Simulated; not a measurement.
# AlP (F-43m): converging a phonon calculation, part 2 of 3

Aim: how dense must the meshes and how high the cutoff be for the phonons of AlP (F-43m)?

DFT PBE, scalar-relativistic, plane waves, PAW; PAW set soft_1.

So far, highest frequency on the path or at a solved wavevector (cm⁻¹): step 3 (the dispersion) 482; step 4 (q mesh 2×2×2) 482. The relaxed cell has a = 5.507 Å (conventional setting).

The database entry behind the starting cell differs from later determinations by our own check (0.1 to 0.3 % short, probably kX units), so it need not match the best structure at ambient conditions.

## 7. Comparing the runs

Times are for 4 threads of Arm Neoverse V2, shared host. The series side by side:

```csv
no.,q mesh,k-mesh,mean frequency (cm⁻¹),zero-point energy per atom (meV),lowest frequency on the path (cm⁻¹),time,memory (GiB)
1,2×2×2,12×12×12,297,55.23,0,11 s,0.66
2,3×3×3,12×12×12,296.4,55.11,0,30 s,0.95
3,6×6×6,12×12×12,296.6,55.16,0,3.5 min,1.4
```

The runs together. The phonon density of states by wavenumber; read off at these points; values in 1/cm⁻¹/cell:

```csv
wavenumber (cm⁻¹),"2×2×2, 12×12×12","3×3×3, 12×12×12","6×6×6, 12×12×12"
2,0,0,0
18,1.9e-4,1.0e-4,9.0e-5
38,0.00107,7.1e-4,5.5e-4
52,0.00229,0.0015,0.00114
68,0.00409,0.00275,0.00211
88,0.00807,0.00574,0.00459
102,0.0144,0.0104,0.0101
118,0.0222,0.0206,0.0182
132,0.0226,0.0250,0.0237
142,0.023,0.0305,0.0343
152,0.0152,0.0232,0.0235
168,0.0103,0.0149,0.0165
182,0.0103,0.0162,0.0144
202,0.0130,0.00178,0.00202
218,0.00444,0.00226,0.00245
232,0.0029,0.00286,0.00313
252,0.00401,0.00397,0.00447
268,0.00518,0.00516,0.00596
282,0.00688,0.00695,0.00831
302,0.0115,0.0125,0.0210
312,0.0221,0.0233,0.0126
318,0.0155,0.0152,0.0093
332,0.00398,0.00326,0.00245
352,8.9e-4,4.0e-5,0.00205
368,0.0126,0.0162,0.0125
382,0.0147,0.0157,0.0164
398,0.0205,0.0370,0.0643
418,0.0985,0.113,0.0631
422,0.101,0.0418,0.0583
432,0.00914,0.00791,0.0120
448,0.00635,0.00599,0.00724
468,0.00401,0.00407,0.00412
482,2.9e-4,3.6e-4,3.2e-4
```

The runs together, line C_V. The C_V by temperature; values in J/mol-atom/K:

| temperature (K) | 2×2×2, 12×12×12 | 3×3×3, 12×12×12 | 6×6×6, 12×12×12 |
| --- | --- | --- | --- |
| 0 | 0 | 0 | 0 |
| 50 | 3.12 | 2.95 | 2.83 |
| 100 | 8.59 | 8.58 | 8.54 |
| 150 | 13.5 | 13.5 | 13.5 |
| 200 | 17.0 | 17.0 | 17.0 |
| 250 | 19.2 | 19.3 | 19.3 |
| 300 | 20.7 | 20.7 | 20.7 |
| 350 | 21.7 | 21.7 | 21.7 |
| 400 | 22.4 | 22.4 | 22.4 |
| 450 | 22.9 | 22.9 | 22.9 |
| 500 | 23.2 | 23.3 | 23.3 |
| 550 | 23.5 | 23.5 | 23.5 |
| 600 | 23.7 | 23.8 | 23.8 |
| 650 | 23.9 | 23.9 | 23.9 |
| 700 | 24.1 | 24.1 | 24.1 |
| 750 | 24.2 | 24.2 | 24.2 |
| 800 | 24.3 | 24.3 | 24.3 |
| 850 | 24.3 | 24.3 | 24.3 |
| 900 | 24.4 | 24.4 | 24.4 |
| 950 | 24.5 | 24.5 | 24.5 |
| 1000 | 24.5 | 24.5 | 24.5 |

## 8. Another k mesh, k-mesh 4×4×4, q mesh 2×2×2

The k mesh is changed to 4×4×4 on a small fixed q mesh, to find the coarsest that serves.

The input, input.yaml:

```yaml
crystal:
  lattice:
    - [0.0, 2.75357855, 2.75357855]
    - [2.75357855, 0.0, 2.75357855]
    - [2.75357855, 2.75357855, 0.0]
  atoms:
    - { symbol: Al, position: [0.0, 0.0, 0.0] }
    - { symbol: P, position: [0.25, 0.25, 0.25] }
kpoints:
  mp_grid: { grid: [4, 4, 4] }
hamiltonian:
  xc: pbe
  pseudopotentials: { kind: paw, paw: { folder: soft_1 } }
scf:
  occupations: { method: fixed }
output:
  eigenvalues: true
phonons:
  method: dfpt
  dielectric: true
  rigid_motions: translations
  qmesh: [2, 2, 2]
  temperatures: { t_max: 1000, t_step: 50 }
  qpath:
    path:
      - [[0.0, 0.0, 0.0], [-0.5, -0.5, 0.0], [-0.375, -0.375, 0.25]]
      - [[-0.375, 0.0, 0.375], [0.0, 0.0, 0.0], [0.0, 0.0, 0.5], [-0.5, -0.25, 0.25], [-0.5, -0.5, 0.0]]
    npoints: 10
```

Command:

```sh
dft run input.yaml --threads 4 --pin off --max-ram 10240MiB --backend cpu --events-out ev --progress --plain --runs-dir out
```

Numbers of over 12 decimals in the logs are rounded to 6 here.

What it wrote:

```text
[...]
Crystal: 2 atoms, lattice volume = 41.756 Å³
Basis set: ecut = 420 eV, 869 PW (Γ), exchange–correlation on 54×54×54 points (8 copies of the dense FFT grid, shifted against one another)
Bands: 8, of which v1, the nominal top of the filled ones, is band 4 counted from 1 (3 counted from 0)
Symmetry: 24 space group operations
k-points: 18 of 64 (irreducible under 4 space group operations, time reversal used)
[...]
SCF iter   1: F=—  HF=-1294.640322 eV  |F-HF|=—  |Δ(HF+E_count)|=         —  Δρ=4.47e-2  dr2=1.11e0  ethr=3.10e-3  ⟨swp⟩=5.4  Hψ=1080  notcnv=0  defer=27
[...]
SCF iter   8: F=-1294.352123 eV  HF=-1294.352123 eV  |F-HF|=3.41e-12  |Δ(HF+E_count)|=  1.37e-10  Δρ=1.62e-7  dr2=6.54e-12  ethr=1.25e-12  ⟨swp⟩=10.2  Hψ=1266  notcnv=0
SCF 1 converged in 8 iterations: F = -1294.352123 eV  dr2 = 6.54e-12
[...]
DFPT response loops at Γ: preconditioner auto → none (the input reference at scf.mixing.eps_inf says where Resta's filter doesn't serve); β = 0.50; Broyden in place of MSR1
── the response to a field inside a basis, on 6×6×6 k-points: an SCF that follows is theirs, and a resumed run solves both again ──
Bands: 5, of which v1, the nominal top of the filled ones, is band 4 counted from 1 (3 counted from 0)
k-points: 28 of 216 (irreducible under 6 space group operations, time reversal used)
[...]
Eigensolver: Dense (28 Hₖ)
SCF iter   1: F=—  HF=-1294.446107 eV  |F-HF|=—  |Δ(HF+E_count)|=         —  Δρ=1.71e-3  dr2=2.24e-3  ethr=1.00e-1
[...]
SCF iter   5: F=-1294.445528 eV  HF=-1294.445528 eV  |F-HF|=2.19e-9  |Δ(HF+E_count)|=   2.44e-7  Δρ=1.99e-6  dr2=1.05e-9  ethr=2.02e-9
SCF 1 converged in 5 iterations: F = -1294.445528 eV  dr2 = 1.05e-9
[...]
WARN: field response: ε∞ stands inside a basis, on 6×6×6 points; the force constants stand on the 4×4×4 k-mesh, whose period is 9.16 times the interband length at k = (0.0000, -0.5000, -0.5000), direct gap 3.662 eV, under 14: take them and everything formed from them as unconverged, and compare with a denser kpoints.mp_grid
[...]
SCF converged after 8 iterations
Free energy (F): -1294.352123 eV
[...]
Internal energy: -1294.352123 eV  (E = F + TS)
E sigma→0 (E₀):  -1294.352123 eV
Fermi energy:    4.825753 eV
[...]
--- Band table (eV; the first three rows and the last of 18) ---
[...]
--- Phonons (Γ-DFPT): 2 representative perturbations + reference, on 18 of 64 k-points (Σ response iterations 6) ---
  k mesh reduced under 4 symmetry operations, with k and −k counted as one. Each operation leaves every solved perturbation unchanged. A smaller set is not considered because the run solves the response to a homogeneous field
  ASR residual: 8.984e-6 → 0.000e0 eV/Å²; symmetrization residual: 9.118e-7 eV/Å²
  ASR residual per site (eV/Å²): 8.44e-6 8.98e-6
  Γ frequencies (cm⁻¹): 0.00 0.00 0.00 427.48 427.48 427.48
  ε∞ (high-frequency dielectric tensor):
        8.120685     0.000000    -0.000000
        0.000000     8.120685     0.000000
       -0.000000     0.000000     8.120685
  ε⁰ (static dielectric tensor: ions relaxed, cell fixed):
       10.374853    -0.000000     0.000000
       -0.000000    10.374853     0.000000
        0.000000     0.000000    10.374853
  ε⁰ − ε∞ (ionic part):
        2.254169    -0.000000     0.000000
       -0.000000     2.254169     0.000000
        0.000000     0.000000     2.254169
  softest optical mode at Γ: 427.48 cm⁻¹; the repairs (sum rule, projections) moved no ω² at Γ by more than (0.37 cm⁻¹)²
  Born effective charges Z* (e; rows j = field, columns β = displacement):
    site 0:
         2.24516   -0.00000    0.00000
        -0.00000    2.24516    0.00000
         0.00000   -0.00000    2.24516
    site 1:
        -2.24516    0.00000   -0.00000
         0.00000   -2.24516   -0.00000
        -0.00000    0.00000   -2.24516
  Z* charge neutrality: 1.568e-3 e pre-enforcement
  solved inside a basis spanned on kpoints, on 6×6×6 k-points, its susceptibility summed on 8×8×8: ε∞ is read to err by 2.8e-2, Z* by 1.2e-2 e (field_mesh: kpoints solves on kpoints); Z* is corrected for what the basis lacks
  optical modes at Γ without the LO–TO term, one row a degenerate level:
      ω (cm⁻¹)  modes    IR ((D/Å)²/amu)
        427.48      3            24.1941
  optical modes at Γ + LO–TO along q̂ = [1.0000, 0.0000, 0.0000]:
      ω (cm⁻¹)  modes    IR ((D/Å)²/amu)
        427.48      2            16.1294
        483.19      1             8.0647
  optical modes at Γ + LO–TO along q̂ = [0.0000, 1.0000, 0.0000]:
      ω (cm⁻¹)  modes    IR ((D/Å)²/amu)
        427.48      2            16.1294
        483.19      1             8.0647
  optical modes at Γ + LO–TO along q̂ = [0.0000, 0.0000, 1.0000]:
      ω (cm⁻¹)  modes    IR ((D/Å)²/amu)
        427.48      2            16.1294
        483.19      1             8.0647
--- Phonons (arbitrary-q DFPT): 3 irreducible q on the 2×2×2 mesh ---
[...]
interpolated dispersion: 63 rows × 6 modes
[...]
```

The job ended after 3.9 s (4 threads of Arm Neoverse V2, shared host; peak memory 0.35 GiB; 13 s of CPU time).

The run finished; it serves as a test, and its numbers are not taken as the result.

## 9. Another k mesh, k-mesh 6×6×6, q mesh 2×2×2

The k mesh is changed to 6×6×6 on a small fixed q mesh, to find the coarsest that serves.

input.yaml: that of step 8 with these lines changed.

```diff
@@ -9,3 +9,3 @@
 kpoints:
-  mp_grid: { grid: [4, 4, 4] }
+  mp_grid: { grid: [6, 6, 6] }
 hamiltonian:
```

What it wrote:

```text
[...]
Crystal: 2 atoms, lattice volume = 41.756 Å³
Basis set: ecut = 420 eV, 869 PW (Γ), exchange–correlation on 54×54×54 points (8 copies of the dense FFT grid, shifted against one another)
Bands: 8, of which v1, the nominal top of the filled ones, is band 4 counted from 1 (3 counted from 0)
Symmetry: 24 space group operations
k-points: 46 of 216 (irreducible under 4 space group operations, time reversal used)
[...]
SCF iter   1: F=—  HF=-1294.705290 eV  |F-HF|=—  |Δ(HF+E_count)|=         —  Δρ=4.36e-2  dr2=1.05e0  ethr=3.10e-3  ⟨swp⟩=5.3  Hψ=2731  notcnv=0  defer=84
[...]
SCF iter   8: F=-1294.437549 eV  HF=-1294.437549 eV  |F-HF|=6.82e-13  |Δ(HF+E_count)|=  9.09e-11  Δρ=1.55e-7  dr2=6.18e-12  ethr=1.25e-12  ⟨swp⟩=10.3  Hψ=3067  notcnv=0
SCF 1 converged in 8 iterations: F = -1294.437549 eV  dr2 = 6.18e-12
[...]
Bands: 5, of which v1, the nominal top of the filled ones, is band 4 counted from 1 (3 counted from 0)
k-points: 28 of 216 (irreducible under 6 space group operations, time reversal used)
[...]
Eigensolver: Dense (28 Hₖ)
SCF iter   1: F=—  HF=-1294.445442 eV  |F-HF|=—  |Δ(HF+E_count)|=         —  Δρ=2.36e-4  dr2=4.17e-5  ethr=1.00e-1
[...]
SCF iter   4: F=-1294.445431 eV  HF=-1294.445431 eV  |F-HF|=3.97e-9  |Δ(HF+E_count)|=   1.48e-7  Δρ=3.13e-6  dr2=2.80e-9  ethr=4.39e-9
SCF 1 converged in 4 iterations: F = -1294.445431 eV  dr2 = 2.80e-9
[...]
SCF converged after 8 iterations
Free energy (F): -1294.437549 eV
[...]
Internal energy: -1294.437549 eV  (E = F + TS)
E sigma→0 (E₀):  -1294.437549 eV
Fermi energy:    4.792140 eV
[...]
--- Band table (eV; the first three rows and the last of 46) ---
[...]
ASR residual: 1.558e-5 → 0.000e0 eV/Å²; symmetrization residual: 9.579e-7 eV/Å²
  ASR residual per site (eV/Å²): 1.24e-5 1.56e-5
  Γ frequencies (cm⁻¹): 0.00 0.00 0.00 426.59 426.59 426.59
  ε∞ (high-frequency dielectric tensor):
        8.120443     0.000000     0.000000
        0.000000     8.120443     0.000000
        0.000000     0.000000     8.120443
  ε⁰ (static dielectric tensor: ions relaxed, cell fixed):
       10.384119     0.000000     0.000000
        0.000000    10.384119     0.000000
        0.000000     0.000000    10.384119
  ε⁰ − ε∞ (ionic part):
        2.263676    -0.000000    -0.000000
       -0.000000     2.263676     0.000000
       -0.000000     0.000000     2.263676
[...]
Born effective charges Z* (e; rows j = field, columns β = displacement):
    site 0:
         2.24520   -0.00000   -0.00000
        -0.00000    2.24520    0.00000
        -0.00000   -0.00000    2.24520
    site 1:
        -2.24520    0.00000    0.00000
         0.00000   -2.24520   -0.00000
         0.00000    0.00000   -2.24520
  Z* charge neutrality: 1.584e-3 e pre-enforcement
[...]
optical modes at Γ without the LO–TO term, one row a degenerate level:
      ω (cm⁻¹)  modes    IR ((D/Å)²/amu)
        426.59      3            24.1951
  optical modes at Γ + LO–TO along q̂ = [1.0000, 0.0000, 0.0000]:
      ω (cm⁻¹)  modes    IR ((D/Å)²/amu)
        426.59      2            16.1301
        482.40      1             8.0650
  optical modes at Γ + LO–TO along q̂ = [0.0000, 1.0000, 0.0000]:
      ω (cm⁻¹)  modes    IR ((D/Å)²/amu)
        426.59      2            16.1301
        482.40      1             8.0650
  optical modes at Γ + LO–TO along q̂ = [0.0000, 0.0000, 1.0000]:
      ω (cm⁻¹)  modes    IR ((D/Å)²/amu)
        426.59      2            16.1301
        482.40      1             8.0650
--- Phonons (arbitrary-q DFPT): 3 irreducible q on the 2×2×2 mesh ---
[...]
interpolated dispersion: 63 rows × 6 modes
[...]
```

Elapsed: 5.7 s, on 4 threads; peak memory 0.41 GiB; 20 s of CPU time.

The run finished; it serves as a test, and its numbers are not taken as the result.

## 10. Another k mesh, k-mesh 8×8×8, q mesh 2×2×2

The k mesh is changed to 8×8×8 on a small fixed q mesh, to find the coarsest that serves.

input.yaml: that of step 9 with these lines changed.

```diff
@@ -9,3 +9,3 @@
 kpoints:
-  mp_grid: { grid: [6, 6, 6] }
+  mp_grid: { grid: [8, 8, 8] }
 hamiltonian:
```

What it wrote:

```text
[...]
Crystal: 2 atoms, lattice volume = 41.756 Å³
Basis set: ecut = 420 eV, 869 PW (Γ), exchange–correlation on 54×54×54 points (8 copies of the dense FFT grid, shifted against one another)
Bands: 8, of which v1, the nominal top of the filled ones, is band 4 counted from 1 (3 counted from 0)
Symmetry: 24 space group operations
k-points: 95 of 512 (irreducible under 4 space group operations, time reversal used)
[...]
optical modes at Γ + LO–TO along q̂ = [0.0000, 1.0000, 0.0000]:
      ω (cm⁻¹)  modes    IR ((D/Å)²/amu)
        426.48      2            16.1224
        482.29      1             8.0612
  optical modes at Γ + LO–TO along q̂ = [0.0000, 0.0000, 1.0000]:
      ω (cm⁻¹)  modes    IR ((D/Å)²/amu)
        426.48      2            16.1224
        482.29      1             8.0612
--- Phonons (arbitrary-q DFPT): 3 irreducible q on the 2×2×2 mesh ---
[...]
interpolated dispersion: 63 rows × 6 modes
[...]
[key lines of the parts left out:]
SCF converged after 8 iterations
Free energy (F): -1294.444941 eV
Fermi energy:    4.787687 eV
```

It took 9.1 s on 4 threads; peak memory 0.49 GiB.

Frequencies (cm⁻¹) solved at each irreducible wavevector; negative means imaginary. Frequencies by wavevector, by row:

| q in reciprocal lattice units | star | mode 1 | mode 2 | mode 3 | mode 4 | mode 5 | mode 6 |
| --- | --- | --- | --- | --- | --- | --- | --- |
| 0 0 0 | 1 | 0 | 0 | 0 | 426.5 | 426.5 | 426.5 |
| 0 0 -0.5 | 4 | 107.5 | 107.5 | 333.3 | 389.6 | 412.1 | 412.1 |
| 0 -0.5 -0.5 | 3 | 144.9 | 144.9 | 346.3 | 397 | 397 | 403.1 |

The highest optical mode at the zone centre (no LO-TO term) is 426.5 cm⁻¹, +0.0 cm⁻¹ against the base run.

The log warns of the k mesh: “the force constants stand on the 8×8×8 k-mesh, whose period is 13.28 times the interband length at k = (0.0000, 0.0000, 0.0000), direct gap 3.089 eV, under 14: take them and everything formed from them as unconverged”.

## 11. Another k mesh, q mesh 2×2×2

The k mesh is changed to 12×12×12 on a small fixed q mesh, to find the coarsest that serves.

input.yaml: that of step 10 with these lines changed.

```diff
@@ -9,3 +9,3 @@
 kpoints:
-  mp_grid: { grid: [8, 8, 8] }
+  mp_grid: { grid: [12, 12, 12] }
 hamiltonian:
```

What it wrote:

```text
[...]
Crystal: 2 atoms, lattice volume = 41.756 Å³
Basis set: ecut = 420 eV, 869 PW (Γ), exchange–correlation on 54×54×54 points (8 copies of the dense FFT grid, shifted against one another)
Bands: 8, of which v1, the nominal top of the filled ones, is band 4 counted from 1 (3 counted from 0)
Symmetry: 24 space group operations
[...]
optical modes at Γ + LO–TO along q̂ = [0.0000, 1.0000, 0.0000]:
      ω (cm⁻¹)  modes    IR ((D/Å)²/amu)
        426.46      2            16.1223
        482.27      1             8.0611
  optical modes at Γ + LO–TO along q̂ = [0.0000, 0.0000, 1.0000]:
      ω (cm⁻¹)  modes    IR ((D/Å)²/amu)
        426.46      2            16.1223
        482.27      1             8.0611
--- Phonons (arbitrary-q DFPT): 3 irreducible q on the 2×2×2 mesh ---
[...]
interpolated dispersion: 63 rows × 6 modes
[...]
[key lines of the parts left out:]
SCF converged after 8 iterations
Free energy (F): -1294.445861 eV
Fermi energy:    4.786908 eV
```

Run time: 22 s. Hardware: 4 threads; peak memory 0.71 GiB; 85 s of CPU time.

The highest optical mode at the zone centre (no LO-TO term) is 426.5 cm⁻¹, +0.0 cm⁻¹ against the base run.

## 12. Another k mesh, k-mesh 18×18×18, q mesh 2×2×2

The k mesh is changed to 18×18×18 on a small fixed q mesh, to find the coarsest that serves.

input.yaml: that of step 11 with these lines changed.

```diff
@@ -9,3 +9,3 @@
 kpoints:
-  mp_grid: { grid: [12, 12, 12] }
+  mp_grid: { grid: [18, 18, 18] }
 hamiltonian:
```

What it wrote:

```text
[...]
Crystal: 2 atoms, lattice volume = 41.756 Å³
Basis set: ecut = 420 eV, 869 PW (Γ), exchange–correlation on 54×54×54 points (8 copies of the dense FFT grid, shifted against one another)
Bands: 8, of which v1, the nominal top of the filled ones, is band 4 counted from 1 (3 counted from 0)
Symmetry: 24 space group operations
[...]
optical modes at Γ + LO–TO along q̂ = [0.0000, 1.0000, 0.0000]:
      ω (cm⁻¹)  modes    IR ((D/Å)²/amu)
        426.46      2            16.1263
        482.28      1             8.0632
  optical modes at Γ + LO–TO along q̂ = [0.0000, 0.0000, 1.0000]:
      ω (cm⁻¹)  modes    IR ((D/Å)²/amu)
        426.46      2            16.1263
        482.28      1             8.0632
--- Phonons (arbitrary-q DFPT): 3 irreducible q on the 2×2×2 mesh ---
[...]
interpolated dispersion: 63 rows × 6 modes
[...]
[key lines of the parts left out:]
SCF converged after 8 iterations
Free energy (F): -1294.445878 eV
Fermi energy:    4.786886 eV
```

Elapsed: 52 s, on 4 threads; peak memory 1.6 GiB.

Frequencies (cm⁻¹) solved at each irreducible wavevector; negative means imaginary. Frequencies by wavevector, by row:

| q in reciprocal lattice units | star | mode 1 | mode 2 | mode 3 | mode 4 | mode 5 | mode 6 |
| --- | --- | --- | --- | --- | --- | --- | --- |
| 0 0 0 | 1 | 0 | 0 | 0 | 426.5 | 426.5 | 426.5 |
| 0 0 -0.5 | 4 | 107.5 | 107.5 | 333.2 | 389.6 | 412.2 | 412.2 |
| 0 -0.5 -0.5 | 3 | 144.9 | 144.9 | 346.4 | 397.1 | 397.1 | 403 |

The highest optical mode at the zone centre (no LO-TO term) is 426.5 cm⁻¹, +0.0 cm⁻¹ against the base run.

## 13. Comparing the runs

Times are for 4 threads of Arm Neoverse V2, shared host. The runs compared:

```
no.    k-mesh  lowest mode on the q mesh (acoustic modes at Γ apart) (cm⁻¹)  highest frequency on the path or at a solved wavevector (cm⁻¹)   time  memory (GiB)
  1     8×8×8                                                         107.5                                                           482.3  9.1 s          0.49
  2  12×12×12                                                         107.5                                                           482.3   22 s          0.71
  3  18×18×18                                                         107.5                                                           482.3   52 s           1.6
```

The runs together. Table of phonon density of states by wavenumber; read off at these points; values in 1/cm⁻¹/cell:

| wavenumber (cm⁻¹) | 8×8×8 | 12×12×12 = 18×18×18 |
| --- | --- | --- |
| 2 | 0 | 0 |
| 18 | 1.9e-4 | 1.9e-4 |
| 28 | 5.3e-4 | 5.3e-4 |
| 42 | 0.00141 | 0.00141 |
| 52 | 0.00229 | 0.00229 |
| 68 | 0.00409 | 0.00409 |
| 82 | 0.00682 | 0.00681 |
| 92 | 0.00958 | 0.00956 |
| 108 | 0.0198 | 0.0198 |
| 118 | 0.0222 | 0.0222 |
| 132 | 0.0226 | 0.0226 |
| 142 | 0.0230 | 0.023 |
| 148 | 0.0188 | 0.0187 |
| 158 | 0.0134 | 0.0134 |
| 172 | 0.0100 | 0.0101 |
| 182 | 0.0103 | 0.0103 |
| 198 | 0.0116 | 0.0116 |
| 212 | 0.00761 | 0.00758 |
| 222 | 0.00249 | 0.00249 |
| 238 | 0.00315 | 0.00316 |
| 248 | 0.00366 | 0.00366 |
| 262 | 0.00471 | 0.00471 |
| 272 | 0.00568 | 0.00568 |
| 288 | 0.00766 | 0.00766 |
| 302 | 0.0115 | 0.0115 |
| 312 | 0.0222 | 0.0221 |
| 328 | 0.00758 | 0.0076 |
| 338 | 0.0024 | 0.00242 |
| 352 | 8.6e-4 | 8.9e-4 |
| 368 | 0.0126 | 0.0126 |
| 378 | 0.0140 | 0.0140 |
| 392 | 0.0143 | 0.0143 |
| 402 | 0.0556 | 0.0549 |
| 418 | 0.0990 | 0.0985 |
| 422 | 0.0998 | 0.101 |
| 432 | 0.00914 | 0.00914 |
| 442 | 0.00697 | 0.00696 |
| 458 | 0.00524 | 0.00524 |
| 468 | 0.00402 | 0.00401 |
| 482 | 3.0e-4 | 2.9e-4 |

The runs together, line C_V. Table of C_V, 8×8×8 = 12×12×12 = 18×18×18 by temperature:

```csv
temperature (K),"C_V, 8×8×8 = 12×12×12 = 18×18×18 (J/mol-atom/K)"
0,0
50,3.12
100,8.59
150,13.5
200,17.0
250,19.2
300,20.7
350,21.7
400,22.4
450,22.9
500,23.2
550,23.5
600,23.7
650,23.9
700,24.1
750,24.2
800,24.3
850,24.3
900,24.4
950,24.5
1000,24.5
```

[end of part 2 of 3]

[Logs are printed without paths, hosts, clocks, repeated set-up lines and the standing remarks that a program may print on its own settings, such as how far it seeks lower states.]

[Hosts, paths, dates, database ids (printed as entryN), source tags and the programs' standing remarks are cut or masked in the printed files.]
